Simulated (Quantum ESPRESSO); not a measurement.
**Mg2NCl under biaxial strain, [001] free**

How do the gap, the valleys and the masses of Mg2NCl change in a film strained to its substrate, grown along [001]? The cell was relaxed beforehand at this level; its volume lies 0.3 % under that of the starting entry.

Main program and level: Quantum ESPRESSO 7.5; DFT PBE, scalar-relativistic, plane waves, SSSP efficiency pseudopotentials.

Most raw output is cut from this account.

## Step 1: The structure

Symmetry: R-3m, No. 166, trigonal system. The conventional cell has a = 3.318 Å, b = 3.318 Å, c = 17.992 Å, α = 90.00°, β = 90.00°, γ = 120.00°. Mg has 3 N at 2.16 Å and 3 Cl at 2.76 Å and 3 Mg at 2.78 Å nearest. Nearest to N lie 6 Mg at 2.16 Å. Cl has 6 Mg at 2.76 Å nearest. Farther neighbours and most contacts between anions are not listed.

## Step 2: Ground state

The ground state of the cell from which the strained cells are made.

Input file scf.in:

```
&CONTROL
  calculation = 'scf'
  prefix      = 'x'
  outdir      = './tmp'
  pseudo_dir  = './pseudo'
  tprnfor     = .true.
  tstress     = .true.
/
&SYSTEM
  ibrav       = 0
  nat         = 4
  ntyp        = 3
  ecutwfc     = 60.0
  ecutrho     = 480.0
  occupations = 'fixed'
  nbnd        = 10
/
&ELECTRONS
  conv_thr         = 1.0d-12
  mixing_beta      = 0.7
  electron_maxstep = 100
/
ATOMIC_SPECIES
 Mg     24.3050  Mg.upf
 N      14.0070  N.upf
 Cl     35.4500  Cl.upf
CELL_PARAMETERS angstrom
     1.659018797    0.957834783    5.997228576
    -1.659018797    0.957834783    5.997228576
     0.000000000   -1.915670065    5.997228496
ATOMIC_POSITIONS crystal
 Mg     0.222613419   0.222613419   0.222613419
 Mg     0.777386581   0.777386581   0.777386581
 N      0.500000000   0.500000000   0.500000000
 Cl     1.000000000   0.000000000   0.000000000
K_POINTS automatic
 9 9 9 0 0 0
```

On the command line:

```bash
$ OMP_NUM_THREADS=1 mpirun -n 4 pw.x -nk 4 -in scf.in > scf.out
```

The job ended after 81 s (4 MPI ranks of Arm Neoverse V1, shared host; peak memory 0.22 GiB).

This step gave:

- free energy: -1647.0353 eV
- energy per atom: -411.7588 eV
- volume per atom: 14.29 Å³
- pressure: -0.001667 GPa
- gap on the ground-state mesh: 2.236 eV

At this level the gap is 2.24 eV on the k-mesh of the self-consistent run, which can miss the band edges.

## Step 3: Cell, strain +0 %

The unstrained member of the series.

Input file relax.in:

```
&CONTROL
  calculation   = 'relax'
  prefix        = 'x'
  outdir        = './tmp'
  pseudo_dir    = './pseudo'
  tprnfor       = .true.
  tstress       = .true.
  forc_conv_thr = 1.5d-04
  etot_conv_thr = 1.0d-06
  nstep         = 40
/
&SYSTEM
  ibrav       = 0
  nat         = 4
  ntyp        = 3
  ecutwfc     = 60.0
  ecutrho     = 480.0
  occupations = 'smearing'
  smearing    = 'gaussian'
  degauss     = 0.001
/
&ELECTRONS
  conv_thr         = 1.0d-10
  mixing_beta      = 0.7
  electron_maxstep = 100
/
&IONS
/
ATOMIC_SPECIES
 Mg     24.3050  Mg.upf
 N      14.0070  N.upf
 Cl     35.4500  Cl.upf
CELL_PARAMETERS angstrom
     1.659018797    0.957834783    5.997228576
    -1.659018797    0.957834783    5.997228576
     0.000000000   -1.915670065    5.997228496
ATOMIC_POSITIONS crystal
 Mg     0.222613419   0.222613419   0.222613419
 Mg     0.777386581   0.777386581   0.777386581
 N      0.500000000   0.500000000   0.500000000
 Cl     1.000000000   0.000000000   0.000000000
K_POINTS automatic
 9 9 9 0 0 0
```

On the command line:

```bash
$ OMP_NUM_THREADS=1 mpirun -n 4 pw.x -nk 4 -in relax.in > relax.out
```

Run time: 84 s. Hardware: 4 MPI ranks; peak memory 0.23 GiB.

No atom moved by 0.005 Å in the relaxation.

The pressure is 0.00 GPa.

## Step 4: Band edges, strain +0 %

The curvature is taken from levels at small steps around each extremum, in 13 directions and at two step lengths.

Input file bands.in:

```
&CONTROL
  verbosity = 'high'
  calculation   = 'bands'
  prefix        = 'x'
  outdir        = './tmp'
  pseudo_dir    = './pseudo'
/
&SYSTEM
  nbnd = 18
  ibrav       = 0
  nat         = 4
  ntyp        = 3
  ecutwfc     = 60.0
  ecutrho     = 480.0
  occupations = 'smearing'
  smearing    = 'gaussian'
  degauss     = 0.001
/
&ELECTRONS
  diago_full_acc = .true.
  diago_thr_init = 1.0d-9
  conv_thr         = 1.0d-10
  mixing_beta      = 0.7
  electron_maxstep = 100
/
ATOMIC_SPECIES
 Mg     24.3050  Mg.upf
 N      14.0070  N.upf
 Cl     35.4500  Cl.upf
CELL_PARAMETERS angstrom
     1.659018797    0.957834783    5.997228576
    -1.659018797    0.957834783    5.997228576
     0.000000000   -1.915670065    5.997228496
ATOMIC_POSITIONS crystal
 Mg     0.222613419   0.222613419   0.222613419
 Mg     0.777386581   0.777386581   0.777386581
 N      0.500000000   0.500000000   0.500000000
 Cl     1.000000000   0.000000000   0.000000000
K_POINTS crystal
 159
   0.000000000  0.000000000  0.000000000 1
   0.002112328 -0.002112328  0.000000000 1
   0.001219553  0.001219553 -0.002439107 1
   0.007635909  0.007635909  0.007635908 1
   0.002355996 -0.000631287 -0.001724709 1
   0.000631287 -0.002355996  0.001724709 1
   0.006893044  0.003905761  0.005399403 1
  -0.003905761 -0.006893044 -0.005399403 1
      [... 151 more points cut here ...]
```

On the command line:

```bash
$ OMP_NUM_THREADS=1 mpirun -n 4 pw.x -nk 4 -in bands.in > bands.out
```

Elapsed: 2.7 min, on 4 MPI ranks; peak memory 0.18 GiB; 11 min of CPU time.

Principal masses from central differences at 0.008 and 0.03 1/Å; none where several bands meet, where no mass tensor could be fitted or where the gap at the point is too small for a parabola; 0.04 and 0.08 1/Å away from Γ, extrapolated to zero step, since the plane-wave count jumps with k. Band extrema:

| band | point | k1 | k2 | k3 | valleys in the zone | degeneracy | E - E_VBM (eV) | direct gap there (eV) | m1 (m_e) | m2 (m_e) | m3 (m_e) | DOS mass of one valley (m_e) | conductivity mass (m_e) | non-parabolicity (1/eV) |
| --- | --- | --- | --- | --- | --- | --- | --- | --- | --- | --- | --- | --- | --- | --- |
| conduction | Γ | 0 | 0 | 0 | 1 | 1 | 2.236 | 2.236 | 0.196 | 0.257 | 0.257 | 0.235 | 0.233 | - |
| conduction | F | 0 | 0.5 | -0.5 | 3 | 1 | 3.203 | 3.918 | 0.294 | 0.664 | 0.675 | 0.509 | 0.469 | - |
| valence | Γ | 0 | 0 | 0 | 1 | 2 | 0 | 2.236 | - | - | - | - | - | - |

The gap is 2.236 eV.

## Step 5: Cell, strain -0.5 %

The strain in the plane is imposed. The free axis is adjusted in a few runs until its stress vanishes, with the ions relaxed where symmetry leaves them free; the last run is shown.

relax.in: that of step 3 with these lines changed.

```diff
@@ -33,5 +33,5 @@
 CELL_PARAMETERS angstrom
-     1.659018797    0.957834783    5.997228576
-    -1.659018797    0.957834783    5.997228576
-     0.000000000   -1.915670065    5.997228496
+     1.650723703    0.953045609    6.006544271
+    -1.650723703    0.953045609    6.006544271
+     0.000000000   -1.906091715    6.006544191
 ATOMIC_POSITIONS crystal
```

On the command line:

```bash
$ OMP_NUM_THREADS=1 mpirun -n 4 pw.x -nk 4 -in relax.in > relax.out
```

It took 2.3 min on 4 MPI ranks; peak memory 0.23 GiB.

No atom moved by 0.005 Å in the relaxation.

With a free strain of +0.15 %, built into this cell, the stress on the free axis is gone.

## Step 6: Band edges, strain -0.5 %

Input file bands.in:

```
&CONTROL
  verbosity = 'high'
  calculation   = 'bands'
  prefix        = 'x'
  outdir        = './tmp'
  pseudo_dir    = './pseudo'
/
&SYSTEM
  nbnd = 18
  ibrav       = 0
  nat         = 4
  ntyp        = 3
  ecutwfc     = 60.0
  ecutrho     = 480.0
  occupations = 'smearing'
  smearing    = 'gaussian'
  degauss     = 0.001
/
&ELECTRONS
  diago_full_acc = .true.
  diago_thr_init = 1.0d-9
  conv_thr         = 1.0d-10
  mixing_beta      = 0.7
  electron_maxstep = 100
/
ATOMIC_SPECIES
 Mg     24.3050  Mg.upf
 N      14.0070  N.upf
 Cl     35.4500  Cl.upf
CELL_PARAMETERS angstrom
     1.650723703    0.953045609    6.006544271
    -1.650723703    0.953045609    6.006544271
     0.000000000   -1.906091715    6.006544191
ATOMIC_POSITIONS crystal
 Mg     0.222646384   0.222646384   0.222646384
 Mg     0.777353616   0.777353616   0.777353616
 N      0.500000000   0.500000000   0.500000000
 Cl     1.000000000   0.000000000   0.000000000
K_POINTS crystal
 106
   0.000000000  0.000000000  0.000000000 1
   0.002101767 -0.002101767  0.000000000 1
   0.001213455  0.001213455 -0.002426911 1
   0.007647770  0.007647770  0.007647770 1
   0.002344216 -0.000628131 -0.001716085 1
   0.000628131 -0.002344216  0.001716085 1
   0.006893963  0.003921616  0.005407790 1
  -0.003921616 -0.006893963 -0.005407790 1
      [... 98 more points cut here ...]
```

On the command line:

```bash
$ OMP_NUM_THREADS=1 mpirun -n 4 pw.x -nk 4 -in bands.in > bands.out
```

Elapsed: 1.8 min, on 4 MPI ranks; peak memory 0.2 GiB; 7.1 min of CPU time.

Principal masses from central differences at 0.008 and 0.03 1/Å; none where several bands meet, where no mass tensor could be fitted or where the gap at the point is too small for a parabola; 0.04 and 0.08 1/Å away from Γ, extrapolated to zero step, since the plane-wave count jumps with k. Band extrema:

| band | point | k1 | k2 | k3 | valleys in the zone | degeneracy | E - E_VBM (eV) | direct gap there (eV) | m1 (m_e) | m2 (m_e) | m3 (m_e) | DOS mass of one valley (m_e) | conductivity mass (m_e) | non-parabolicity (1/eV) |
| --- | --- | --- | --- | --- | --- | --- | --- | --- | --- | --- | --- | --- | --- | --- |
| conduction | Γ | 0 | 0 | 0 | 1 | 1 | 2.248 | 2.248 | 0.195 | 0.263 | 0.263 | 0.238 | 0.235 | - |
| valence | Γ | 0 | 0 | 0 | 1 | 2 | 0 | 2.248 | - | - | - | - | - | - |

The gap is 2.248 eV, +12 meV against the first member of the series.

## Step 7: Cell, strain +0.5 %

relax.in: that of step 5 with these lines changed.

```diff
@@ -33,5 +33,5 @@
 CELL_PARAMETERS angstrom
-     1.650723703    0.953045609    6.006544271
-    -1.650723703    0.953045609    6.006544271
-     0.000000000   -1.906091715    6.006544191
+     1.667313891    0.962623957    5.987912881
+    -1.667313891    0.962623957    5.987912881
+     0.000000000   -1.925248415    5.987912801
 ATOMIC_POSITIONS crystal
```

On the command line:

```bash
$ OMP_NUM_THREADS=1 mpirun -n 4 pw.x -nk 4 -in relax.in > relax.out
```

Run time: 2.2 min. Hardware: 4 MPI ranks; peak memory 0.23 GiB.

No atom moved by 0.005 Å in the relaxation.

With a free strain of -0.15 %, built into this cell, the stress on the free axis is gone.

## Step 8: Band edges, strain +0.5 %

Input file bands.in:

```
&CONTROL
  verbosity = 'high'
  calculation   = 'bands'
  prefix        = 'x'
  outdir        = './tmp'
  pseudo_dir    = './pseudo'
/
&SYSTEM
  nbnd = 18
  ibrav       = 0
  nat         = 4
  ntyp        = 3
  ecutwfc     = 60.0
  ecutrho     = 480.0
  occupations = 'smearing'
  smearing    = 'gaussian'
  degauss     = 0.001
/
&ELECTRONS
  diago_full_acc = .true.
  diago_thr_init = 1.0d-9
  conv_thr         = 1.0d-10
  mixing_beta      = 0.7
  electron_maxstep = 100
/
ATOMIC_SPECIES
 Mg     24.3050  Mg.upf
 N      14.0070  N.upf
 Cl     35.4500  Cl.upf
CELL_PARAMETERS angstrom
     1.667313891    0.962623957    5.987912881
    -1.667313891    0.962623957    5.987912881
     0.000000000   -1.925248415    5.987912801
ATOMIC_POSITIONS crystal
 Mg     0.222583527   0.222583527   0.222583527
 Mg     0.777416473   0.777416473   0.777416473
 N      0.500000000   0.500000000   0.500000000
 Cl     1.000000000   0.000000000   0.000000000
K_POINTS crystal
 106
   0.000000000  0.000000000  0.000000000 1
   0.002122890 -0.002122890  0.000000000 1
   0.001225651  0.001225651 -0.002451302 1
   0.007624047  0.007624047  0.007624047 1
   0.002367776 -0.000634444 -0.001733333 1
   0.000634444 -0.002367776  0.001733333 1
   0.006892126  0.003889906  0.005391016 1
  -0.003889906 -0.006892126 -0.005391016 1
      [... 98 more points cut here ...]
```

On the command line:

```bash
$ OMP_NUM_THREADS=1 mpirun -n 4 pw.x -nk 4 -in bands.in > bands.out
```

Wall time 1.7 min (4 MPI ranks); peak memory 0.2 GiB; 6.9 min of CPU time.

Principal masses from central differences at 0.008 and 0.03 1/Å; none where several bands meet, where no mass tensor could be fitted or where the gap at the point is too small for a parabola; 0.04 and 0.08 1/Å away from Γ, extrapolated to zero step, since the plane-wave count jumps with k. Band extrema:

| band | point | k1 | k2 | k3 | valleys in the zone | degeneracy | E - E_VBM (eV) | direct gap there (eV) | m1 (m_e) | m2 (m_e) | m3 (m_e) | DOS mass of one valley (m_e) | conductivity mass (m_e) | non-parabolicity (1/eV) |
| --- | --- | --- | --- | --- | --- | --- | --- | --- | --- | --- | --- | --- | --- | --- |
| conduction | Γ | 0 | 0 | 0 | 1 | 1 | 2.221 | 2.221 | 0.198 | 0.252 | 0.252 | 0.232 | 0.231 | - |
| valence | Γ | 0 | 0 | 0 | 1 | 2 | 0 | 2.221 | - | - | - | - | - | - |

The gap is 2.221 eV, -15 meV against the first member of the series.

## Step 9: Cell, strain -1 %

relax.in: that of step 7 with these lines changed.

```diff
@@ -33,5 +33,5 @@
 CELL_PARAMETERS angstrom
-     1.667313891    0.962623957    5.987912881
-    -1.667313891    0.962623957    5.987912881
-     0.000000000   -1.925248415    5.987912801
+     1.642428609    0.948256435    6.015859966
+    -1.642428609    0.948256435    6.015859966
+     0.000000000   -1.896513364    6.015859886
 ATOMIC_POSITIONS crystal
```

On the command line:

```bash
$ OMP_NUM_THREADS=1 mpirun -n 4 pw.x -nk 4 -in relax.in > relax.out
```

Run time: 2.8 min. Hardware: 4 MPI ranks; peak memory 0.22 GiB.

No atom moved by 0.005 Å in the relaxation.

With a free strain of +0.31 %, built into this cell, the stress on the free axis is gone.

## Step 10: Band edges, strain -1 %

Input file bands.in:

```
&CONTROL
  verbosity = 'high'
  calculation   = 'bands'
  prefix        = 'x'
  outdir        = './tmp'
  pseudo_dir    = './pseudo'
/
&SYSTEM
  nbnd = 18
  ibrav       = 0
  nat         = 4
  ntyp        = 3
  ecutwfc     = 60.0
  ecutrho     = 480.0
  occupations = 'smearing'
  smearing    = 'gaussian'
  degauss     = 0.001
/
&ELECTRONS
  diago_full_acc = .true.
  diago_thr_init = 1.0d-9
  conv_thr         = 1.0d-10
  mixing_beta      = 0.7
  electron_maxstep = 100
/
ATOMIC_SPECIES
 Mg     24.3050  Mg.upf
 N      14.0070  N.upf
 Cl     35.4500  Cl.upf
CELL_PARAMETERS angstrom
     1.642428609    0.948256435    6.015859966
    -1.642428609    0.948256435    6.015859966
     0.000000000   -1.896513364    6.015859886
ATOMIC_POSITIONS crystal
 Mg     0.222700691   0.222700691   0.222700691
 Mg     0.777299309   0.777299309   0.777299309
 N      0.500000000   0.500000000   0.500000000
 Cl     1.000000000   0.000000000   0.000000000
K_POINTS crystal
 106
   0.000000000  0.000000000  0.000000000 1
   0.002091205 -0.002091205  0.000000000 1
   0.001207358  0.001207358 -0.002414716 1
   0.007659631  0.007659631  0.007659631 1
   0.002332436 -0.000624975 -0.001707462 1
   0.000624975 -0.002332436  0.001707462 1
   0.006894882  0.003937472  0.005416177 1
  -0.003937472 -0.006894882 -0.005416177 1
      [... 98 more points cut here ...]
```

On the command line:

```bash
$ OMP_NUM_THREADS=1 mpirun -n 4 pw.x -nk 4 -in bands.in > bands.out
```

Elapsed: 1.7 min, on 4 MPI ranks; peak memory 0.2 GiB.

Principal masses from central differences at 0.008 and 0.03 1/Å; none where several bands meet, where no mass tensor could be fitted or where the gap at the point is too small for a parabola; 0.04 and 0.08 1/Å away from Γ, extrapolated to zero step, since the plane-wave count jumps with k. Band extrema:

| band | point | k1 | k2 | k3 | valleys in the zone | degeneracy | E - E_VBM (eV) | direct gap there (eV) | m1 (m_e) | m2 (m_e) | m3 (m_e) | DOS mass of one valley (m_e) | conductivity mass (m_e) | non-parabolicity (1/eV) |
| --- | --- | --- | --- | --- | --- | --- | --- | --- | --- | --- | --- | --- | --- | --- |
| conduction | Γ | 0 | 0 | 0 | 1 | 1 | 2.254 | 2.254 | 0.193 | 0.268 | 0.268 | 0.24 | 0.237 | - |
| valence | Γ | 0 | 0 | 0 | 1 | 2 | 0 | 2.254 | - | - | - | - | - | - |

The gap is 2.254 eV, +18 meV against the first member of the series.

## Step 11: Cell, strain +1 %

relax.in: that of step 9 with these lines changed.

```diff
@@ -33,5 +33,5 @@
 CELL_PARAMETERS angstrom
-     1.642428609    0.948256435    6.015859966
-    -1.642428609    0.948256435    6.015859966
-     0.000000000   -1.896513364    6.015859886
+     1.675608985    0.967413131    5.978597185
+    -1.675608985    0.967413131    5.978597185
+     0.000000000   -1.934826766    5.978597106
 ATOMIC_POSITIONS crystal
```

On the command line:

```bash
$ OMP_NUM_THREADS=1 mpirun -n 4 pw.x -nk 4 -in relax.in > relax.out
```

It took 2.7 min on 4 MPI ranks; peak memory 0.22 GiB; 11 min of CPU time.

With a free strain of -0.31 %, built into this cell, the stress on the free axis is gone.

## Step 12: Band edges, strain +1 %

Input file bands.in:

```
&CONTROL
  verbosity = 'high'
  calculation   = 'bands'
  prefix        = 'x'
  outdir        = './tmp'
  pseudo_dir    = './pseudo'
/
&SYSTEM
  nbnd = 18
  ibrav       = 0
  nat         = 4
  ntyp        = 3
  ecutwfc     = 60.0
  ecutrho     = 480.0
  occupations = 'smearing'
  smearing    = 'gaussian'
  degauss     = 0.001
/
&ELECTRONS
  diago_full_acc = .true.
  diago_thr_init = 1.0d-9
  conv_thr         = 1.0d-10
  mixing_beta      = 0.7
  electron_maxstep = 100
/
ATOMIC_SPECIES
 Mg     24.3050  Mg.upf
 N      14.0070  N.upf
 Cl     35.4500  Cl.upf
CELL_PARAMETERS angstrom
     1.675608985    0.967413131    5.978597185
    -1.675608985    0.967413131    5.978597185
     0.000000000   -1.934826766    5.978597106
ATOMIC_POSITIONS crystal
 Mg     0.222533953   0.222533953   0.222533953
 Mg     0.777466047   0.777466047   0.777466047
 N      0.500000000   0.500000000   0.500000000
 Cl     1.000000000   0.000000000   0.000000000
K_POINTS crystal
 106
   0.000000000  0.000000000  0.000000000 1
   0.002133452 -0.002133452  0.000000000 1
   0.001231749  0.001231749 -0.002463498 1
   0.007612186  0.007612186  0.007612186 1
   0.002379556 -0.000637600 -0.001741956 1
   0.000637600 -0.002379556  0.001741956 1
   0.006891207  0.003874050  0.005382629 1
  -0.003874050 -0.006891207 -0.005382629 1
      [... 98 more points cut here ...]
```

On the command line:

```bash
$ OMP_NUM_THREADS=1 mpirun -n 4 pw.x -nk 4 -in bands.in > bands.out
```

It took 1.8 min on 4 MPI ranks; peak memory 0.2 GiB.

Principal masses from central differences at 0.008 and 0.03 1/Å; none where several bands meet, where no mass tensor could be fitted or where the gap at the point is too small for a parabola; 0.04 and 0.08 1/Å away from Γ, extrapolated to zero step, since the plane-wave count jumps with k. Band extrema:

| band | point | k1 | k2 | k3 | valleys in the zone | degeneracy | E - E_VBM (eV) | direct gap there (eV) | m1 (m_e) | m2 (m_e) | m3 (m_e) | DOS mass of one valley (m_e) | conductivity mass (m_e) | non-parabolicity (1/eV) |
| --- | --- | --- | --- | --- | --- | --- | --- | --- | --- | --- | --- | --- | --- | --- |
| conduction | Γ | 0 | 0 | 0 | 1 | 1 | 2.205 | 2.205 | 0.199 | 0.247 | 0.247 | 0.23 | 0.229 | - |
| valence | Γ | 0 | 0 | 0 | 1 | 2 | 0 | 2.205 | - | - | - | - | - | - |

The gap is 2.205 eV, -31 meV against the first member of the series.

## Step 13: Cell, strain -1.5 %

relax.in: that of step 11 with these lines changed.

```diff
@@ -33,5 +33,5 @@
 CELL_PARAMETERS angstrom
-     1.675608985    0.967413131    5.978597185
-    -1.675608985    0.967413131    5.978597185
-     0.000000000   -1.934826766    5.978597106
+     1.634133515    0.943467261    6.025175661
+    -1.634133515    0.943467261    6.025175661
+     0.000000000   -1.886935014    6.025175581
 ATOMIC_POSITIONS crystal
```

On the command line:

```bash
$ OMP_NUM_THREADS=1 mpirun -n 4 pw.x -nk 4 -in relax.in > relax.out
```

The job ended after 2.8 min (4 MPI ranks; peak memory 0.22 GiB).

With a free strain of +0.47 %, built into this cell, the stress on the free axis is gone.

[end of part 1 of 2]

[Launcher and loader lines and one remark on files are left out of these logs.]

[Logs are printed without paths, hosts, clocks, repeated set-up lines and the standing remarks that a program may print on its own settings, such as how far it seeks lower states.]

[Hosts, paths, dates, database ids (printed as entryN), source tags and the programs' standing remarks are cut or masked in the printed files.]
